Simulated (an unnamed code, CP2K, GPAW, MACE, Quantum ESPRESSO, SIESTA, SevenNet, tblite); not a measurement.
## Running rock-salt LaS, size series (64 atoms) with CP2K

Wanted: CP2K inputs and outputs for rock-salt LaS, size series (64 atoms), checked against a plane-wave reference.

Main program and level: CP2K 2026.2; the method is named at each step.

### Step 1. Set-up

The cell holds 64 atoms: 32 La and 32 S. Its edges and angles: a = 11.708 Å, b = 11.708 Å, c = 11.708 Å, α = 90.0°, β = 90.0°, γ = 90.0°. It derives from LaS (rock-salt), repeated 2×2×2. Rock-salt LaS (a = 5.854 Å), 2 x 2 x 2 conventional cells; every coordinate displaced by a Gaussian of 0.03 Å. Then every atom was moved at random, 0.05 Å r.m.s. a Cartesian component.

The yardstick, on the same geometry:

| Item | Value |
| --- | --- |
| method | Kohn-Sham DFT, PBE, SSSP efficiency 1.3.0 pseudopotentials, plane waves (Quantum ESPRESSO 7.5); sssp-pbe-1.3.0-efficiency, cutoffs 60/480 Ry, Γ point |
| r.m.s. force component | 0.4581 eV/Å |
| longest force | 1.866 eV/Å |
| pressure | 3.432 GPa |
| time | 26 min on 4 MPI ranks of Arm Neoverse N1, shared host |
| CPU time | 1.8 h |

### Step 2. PBE, DZVP-MOLOPT-SR, 600/50 Ry, diagonalisation

Method: Kohn-Sham DFT, PBE, GTH-PBE pseudopotentials, Gaussian and plane waves, DZVP-MOLOPT-SR-GTH, diagonalisation.

Input file input.inp:

```
&GLOBAL
  PROJECT cell
  RUN_TYPE ENERGY_FORCE
  PRINT_LEVEL LOW
&END GLOBAL
&FORCE_EVAL
  METHOD QS
  STRESS_TENSOR ANALYTICAL
  &DFT
    BASIS_SET_FILE_NAME BASIS_MOLOPT
    BASIS_SET_FILE_NAME BASIS_MOLOPT_UCL
    POTENTIAL_FILE_NAME GTH_POTENTIALS
    &MGRID
      CUTOFF 600
      REL_CUTOFF 50
      NGRIDS 5
    &END MGRID
    &QS
      EPS_DEFAULT 1.0E-12
    &END QS
    &SCF
      SCF_GUESS ATOMIC
      EPS_SCF 5.0E-06
      MAX_SCF 200
      ADDED_MOS 43
      &DIAGONALIZATION
        ALGORITHM STANDARD
      &END DIAGONALIZATION
      &SMEAR ON
        METHOD FERMI_DIRAC
        ELECTRONIC_TEMPERATURE [K] 580
      &END SMEAR
      &MIXING
        METHOD BROYDEN_MIXING
        ALPHA 0.15
        NBROYDEN 12
      &END MIXING
      &PRINT
        &RESTART OFF
        &END RESTART
      &END PRINT
    &END SCF
    &XC
      &XC_FUNCTIONAL PBE
      &END XC_FUNCTIONAL
    &END XC
    &PRINT
      &MULLIKEN ON
      &END MULLIKEN
      &HIRSHFELD ON
        SHAPE_FUNCTION DENSITY
      &END HIRSHFELD
      &MO ON
        EIGENVALUES T
        OCCUPATION_NUMBERS T
        MO_INDEX_RANGE 261 284
        &EACH
          QS_SCF 0
        &END EACH
        ADD_LAST NUMERIC
      &END MO
    &END PRINT
  &END DFT
  &SUBSYS
    &CELL
      A 11.70800 0.00000 0.00000
      B 0.00000 11.70800 0.00000
      C 0.00000 0.00000 11.70800
    &END CELL
    &TOPOLOGY
      COORD_FILE_NAME structure.xyz
      COORD_FILE_FORMAT XYZ
    &END TOPOLOGY
    &KIND La
      BASIS_SET DZVP-MOLOPT-SR-GTH-q11
      POTENTIAL GTH-PBE-q11
    &END KIND
    &KIND S
      BASIS_SET DZVP-MOLOPT-SR-GTH-q6
      POTENTIAL GTH-PBE-q6
    &END KIND
  &END SUBSYS
  &PRINT
    &FORCES ON
    &END FORCES
    &STRESS_TENSOR ON
    &END STRESS_TENSOR
  &END PRINT
&END FORCE_EVAL
```

Input file structure.xyz:

```xyz
64

La 0.02400 0.02330 0.02740
S 2.83181 0.05070 11.70777
La 0.03372 2.91541 2.89316
S 2.92911 2.81624 2.91424
La 2.95159 0.07001 2.92466
S 0.04145 11.65789 2.98402
La 2.98835 2.93040 0.10432
S 0.05034 3.03097 0.12844
La 0.01440 0.05034 5.83691
S 2.89515 11.66456 5.76783
La 11.67557 2.96798 8.75676
S 2.80910 2.90651 8.85066
La 2.95135 11.68423 8.83439
S 0.06100 0.02740 8.75290
La 2.91998 3.07241 5.74160
S 11.69196 3.02219 5.80998
La 11.68564 5.85985 11.63319
S 2.95639 5.86887 0.10514
La 0.10432 8.78884 3.09267
S 2.81472 8.76836 2.88895
La 2.93215 5.81771 2.90042
S 0.00796 5.82801 3.00193
La 2.99432 8.77117 0.03629
S 11.70027 8.82725 11.67159
La 11.58823 5.88023 5.89381
S 3.02043 5.92870 5.84335
La 11.62874 8.85183 8.82350
S 2.95334 8.80805 8.73674
La 2.90241 5.98337 8.83146
S 0.02072 5.68716 8.72258
La 2.92161 8.82526 5.88175
S 0.02587 8.77737 5.79253
La 5.83913 11.61387 11.70133
S 8.71473 0.04110 0.01967
La 5.81326 2.89773 2.87092
S 8.72375 2.95674 2.96856
La 8.82783 11.66421 2.86366
S 5.84897 0.03419 2.84785
La 8.85125 2.87092 11.70624
S 5.84744 2.98191 0.04952
La 5.88233 0.00831 5.88538
S 8.83732 11.68693 5.88608
La 5.87531 2.94292 8.74798
S 8.83298 2.90639 8.85511
La 8.81753 0.01171 8.74435
S 5.79066 0.07446 8.72867
La 8.84083 2.96704 5.82297
S 5.98045 2.96856 5.86278
La 5.90001 5.83363 0.02166
S 8.83907 5.95387 0.08547
La 5.88163 8.82830 2.96224
S 8.72761 8.71825 2.96341
La 8.79388 5.92788 2.80149
S 5.87144 5.81794 2.91342
La 8.70841 8.72164 0.03700
S 5.85330 8.75618 11.61761
[... 4 atom lines left out ...]
La 8.80746 5.79768 8.75466
S 5.93432 5.82485 8.76039
La 8.81425 8.84422 5.82180
S 5.76537 8.82561 5.85622
```

The run is started by

```sh
> OMP_NUM_THREADS=1 mpirun -np 4 cp2k.psmp -i input.inp > output.txt
```

Numbers of over 12 decimals in the logs are rounded to 6 here.

Output:

```text
CP2K| version string:                                       CP2K version 2026.2
 CP2K| Input file name                                                 input.inp
 GLOBAL| Basis set file name                                        BASIS_MOLOPT
 GLOBAL| Potential file name                                      GTH_POTENTIALS
 GLOBAL| Run type                                                   ENERGY_FORCE
 GLOBAL| Total number of message passing processes                             4
 GLOBAL| Number of threads for this process                                    1
 TOTAL NUMBERS AND MAXIMUM NUMBERS
  Total number of            - Atomic kinds:                                   2
                             - Atoms:                                         64
                             - Shell sets:                                    64
                             - Shells:                                       416
                             - Primitive Cartesian functions:                352
                             - Cartesian basis functions:                   1440
                             - Spherical basis functions:                   1248
  Maximum angular momentum of- Orbital basis functions:                        3
                             - Local part of the GTH pseudopotential:          2
                             - Non-local part of the GTH pseudopotential:      3
 SCF PARAMETERS         Density guess:                                    ATOMIC
                        max_scf:                                             200
                        eps_scf:                                        5.00E-06
                        added MOs                                        43    0
                        Mixing method:                            BROYDEN_MIXING
                                                charge density mixing in g-space
                        Smear method:                                FERMI_DIRAC
                        Electronic temperature [K]:                        580.0
                        Electronic temperature [a.u.]:                  1.84E-03
                        Accuracy threshold:                             1.00E-10
 Extrapolation method: initial_guess
 Number of electrons:                                                        544
 Number of occupied orbitals:                                                272
 Number of molecular orbitals:                                               315
 Number of orbital functions:                                               1248
 Number of independent orbital functions:                                   1248
 SCF WAVEFUNCTION OPTIMIZATION
  Step     Update method      Convergence         Total energy    Change
     1 NoMix/Diag. 0.15E+00     1.27075918     -1355.9385065569 -1.36E+03
     2 Broy./Diag. 0.15E+00     0.03205352     -1338.0096633114  1.79E+01
     3 Broy./Diag. 0.15E+00     0.07118185     -1341.5387726933 -3.53E+00
     4 Broy./Diag. 0.15E+00     0.02494645     -1344.5167095495 -2.98E+00
[...]
14 Broy./Diag. 0.15E+00     0.00001615     -1344.8894432331 -1.42E-03
    15 Broy./Diag. 0.15E+00     0.00000415     -1344.8904164994 -9.73E-04
  *** SCF run converged in    15 steps ***
  Electronic density on regular grids:       -544.0000000000        0.0000000000
  Core density on regular grids:              543.9999999993       -0.0000000007
  Total charge density on r-space grids:       -0.0000000007
  Total charge density g-space grids:          -0.0000000007
  Overlap energy of the core charge distribution:               5.59e-12
  Self energy of the core charge distribution:              -2815.373815
  Core Hamiltonian energy:                                    581.216553
  Hartree energy:                                            1104.175972
  Exchange-correlation energy:                               -214.886704
  Electronic entropic energy:                                  -0.022423
  Fermi energy:                                                 0.385533
  Total energy:                                             -1344.890416
  Total energy (extrapolated to T->0):                      -1344.879205
 MO| EIGENVALUES AND OCCUPATION NUMBERS
 MO|
 MO|  Index      Eigenvalue [a.u.]        Eigenvalue [eV]             Occupation
 MO|    261               0.319878               8.704325               2.000000
 MO|    262               0.320884               8.731692               2.000000
 MO|    263               0.321945               8.760568               2.000000
[...]
MO|    283               0.396714              10.795128               0.004534
 MO|    284               0.398084              10.832414               0.002153
 MO| Sum:                                                             544.000000
 MO| E(Fermi):            0.385533 a.u.         10.490897 eV
 !-----------------------------------------------------------------------------!
                     Mulliken Population Analysis
 #  Atom  Element  Kind  Atomic population                           Net charge
       1     La       1         10.611576                              0.388424
       2     S        2          6.352016                             -0.352016
       3     La       1         10.670672                              0.329328
[...]
63     La       1         10.669647                              0.330353
      64     S        2          6.366187                             -0.366187
 # Total charge                            544.000000                  0.000000
 !-----------------------------------------------------------------------------!
 !-----------------------------------------------------------------------------!
                           Hirshfeld Charges
  #Atom  Element  Kind  Ref Charge     Population                    Net charge
      1       La     1      11.000         10.792                         0.208
      2       S      2       6.000          6.194                        -0.194
      3       La     1      11.000         10.813                         0.187
[...]
63       La     1      11.000         10.809                         0.191
     64       S      2       6.000          6.194                        -0.194
  Total Charge                                                            0.001
 !-----------------------------------------------------------------------------!
 ENERGY| Total FORCE_EVAL ( QS ) energy [hartree]          -1344.890902
 FORCES| Atomic forces [hartree/bohr]
 FORCES|   Atom     x               y               z               |f|
 FORCES|      1 -1.30243654E-02  4.50455085E-03  5.70416663E-04   1.37931305E-02
 FORCES|      2  9.84890671E-03 -5.70651876E-03 -2.07051079E-03   1.15694570E-02
 FORCES|      3 -5.23015312E-03 -4.40760487E-03  1.13731712E-02   1.32714169E-02
[...]
FORCES|     63 -2.00648228E-03 -4.23568542E-03 -1.04668587E-03   4.80234874E-03
 FORCES|     64  1.19769192E-02 -4.28143149E-03  2.94276280E-03   1.30551561E-02
 FORCES| Sum     1.00036319E-04  2.16462239E-05  3.33122989E-06
 FORCES| Total atomic force                                       1.02405669E-04
 STRESS| Analytical stress tensor [bar]
 STRESS|                        x                   y                   z
 STRESS|      x        4.09658672441E+04   6.01924213724E+01  -1.00649591521E+01
 STRESS|      y        6.01924213724E+01   3.69696313684E+04  -3.47482787686E+02
 STRESS|      z       -1.00649591521E+01  -3.47482787686E+02   3.95400055996E+04
 STRESS| 1/3 Trace                                             3.91585014040E+04
```

Banners, paths, timers and routine set-up lines are dropped from the logs unmarked, and long logs keep their key lines alone; longer cuts are marked.

Numbers from this run, and their distance from the reference:

- r.m.s. force component: 0.4619 eV/Å
- r.m.s. difference of force components: 55.5 meV/Å
- longest difference of force vectors: 180.7 meV/Å
- force difference over r.m.s. force: 12.11 %
- slope of forces against the reference's: 1.001
- correlation of force components: 0.9928
- pressure: 3.916 GPa
- pressure difference: 0.4842 GPa

Length of the force difference by element (eV/Å):

```
element  atoms   mean  most
     La     32   0.11  0.18
      S     32  0.062  0.16
```

Local excerpt of 9 atoms (numbers count through the whole input) about La51, picked at random; x, y, z are measured from there.

```
atom      x      y      z  distance (Å)  bonds  Hirshfeld charge (e)     Fx     Fy  Fz (eV/Å)
La51   0.00   0.00   0.00          0.00      6                  0.20  -0.56  -0.16      -0.71
 S52   2.85  -0.11   0.00          2.85      6                 -0.20   0.38   0.50      -0.18
 S64  -0.12   0.00   2.89          2.90      6                 -0.19   0.62  -0.22       0.15
 S38  -0.03   2.91  -0.11          2.92      6                 -0.20   0.45  -0.16       0.54
 S54  -0.01  -3.01  -0.05          3.01      6                 -0.19   0.02   0.30       0.29
 S56  -0.03  -0.07  -3.05          3.05      6                 -0.21   0.21  -0.30       0.80
 S20  -3.07  -0.06  -0.07          3.07      6                 -0.19   1.06   0.10       0.37
La55   2.83  -0.11  -2.93          4.07      6                  0.19   0.28   0.94      -0.20
La33  -0.04   2.79  -2.97          4.07      6                  0.19  -0.44   0.38      -0.28
```

Forces lie 12 % from the reference's.

(Continued in part 2 of 2.)

[Also dropped from logs without a mark: logging warnings of Python, and SIESTA's first energy breakdown and zero terms.]

[Logs are printed without paths, hosts, clocks, repeated set-up lines and the standing remarks that a program may print on its own settings, such as how far it seeks lower states.]

[Hosts, paths, dates, database ids (printed as entryN), source tags and the programs' standing remarks are cut or masked in the printed files.]
